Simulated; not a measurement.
Consider PbO (Massicot).

```
Pb O
1.0
     5.89310    0.00000    0.00000
     0.00000    5.49040    0.00000
     0.00000    0.00000    4.75280
Pb O
4 4
Direct
  0.22970 0.98840 0.25000
  0.77030 0.01160 0.75000
  0.22970 0.51160 0.75000
  0.77030 0.48840 0.25000
  0.86530 0.09170 0.25000
  0.13470 0.90830 0.75000
  0.86530 0.40830 0.75000
  0.13470 0.59170 0.25000
```

The cell and positions come from the Crystallography Open Database and are kept as given unless a step says otherwise. Spin-orbit coupling is left out unless a run names it.

Gaps computed with an electronic-structure code without a self-energy: r2SCAN 2.51 eV, HSE06 3.01 eV and PBE0 3.67 eV. The mean ε∞ by r2SCAN perturbation theory is 6.19.

**Question.** What gap should G0W0 on r2SCAN give (4×4×4 mesh, 987 empty bands, screening to 200 eV, PAW set soft_1 files)?

About 3.33 eV: on its mesh the run moves the gap from 2.80 eV by +0.52 eV. Among the scalar-relativistic levels given, HSE06 is nearest (−0.32 eV). One-shot corrections scale roughly with one over ε∞, here 0.16. Bands and cutoff are finite, so the gap is not at the basis limit. The miss can reach some tenths of an eV and take either sign; the mesh is an error of its own. Where an edge is built on 6p states of lead, bismuth or thallium, scalar-relativistic gaps usually stand too wide, by a few tenths to over one eV. The many-body steps are scalar-relativistic: spin-orbit coupling is not in them.

Wall times in the study that this comes from, which may hold more runs than are used here (PbO, 8 atoms), all on 1 × NVIDIA H100 80GB HBM3 (shared by up to 6 runs) with 2 threads of AMD EPYC 7R13 (Zen 3), shared host:

| run | level | k-mesh | cutoff | empty bands | screening cutoff | frequencies | wall time |
| --- | --- | --- | --- | --- | --- | --- | --- |
| SCF and bands | r2SCAN | 4×4×6 | 500 eV | – | – | – | 15 s |
| G0W0 | r2SCAN | 4×4×4 | 500 eV | 987 | 200 eV | contour deformation | 4.2 min |
| SCF and bands | HSE06 | 4×4×4 | 420 eV | – | – | – | 51 s |
| dielectric response | r2SCAN | 4×4×4 | 500 eV | – | – | – | 93 s |
| SCF and bands | PBE0 | 4×4×4 | 420 eV | – | – | – | 52 s |

[Paths, hosts, dates, memory and timing lines, banners, echoed tables and standing remarks are left out of the program output.]

[Logs are printed without paths, hosts, clocks, repeated set-up lines and the standing remarks that a program may print on its own settings, such as how far it seeks lower states.]

[Runs of the session that timed out or met a known fault of the program may be left out.]

[Cells called generated may have been cut or substituted from an entry of the Crystallography Open Database or the Materials Project.]

[Hosts, paths, dates, database ids (printed as entryN), source tags and the programs' standing remarks are cut or masked in the printed files.]
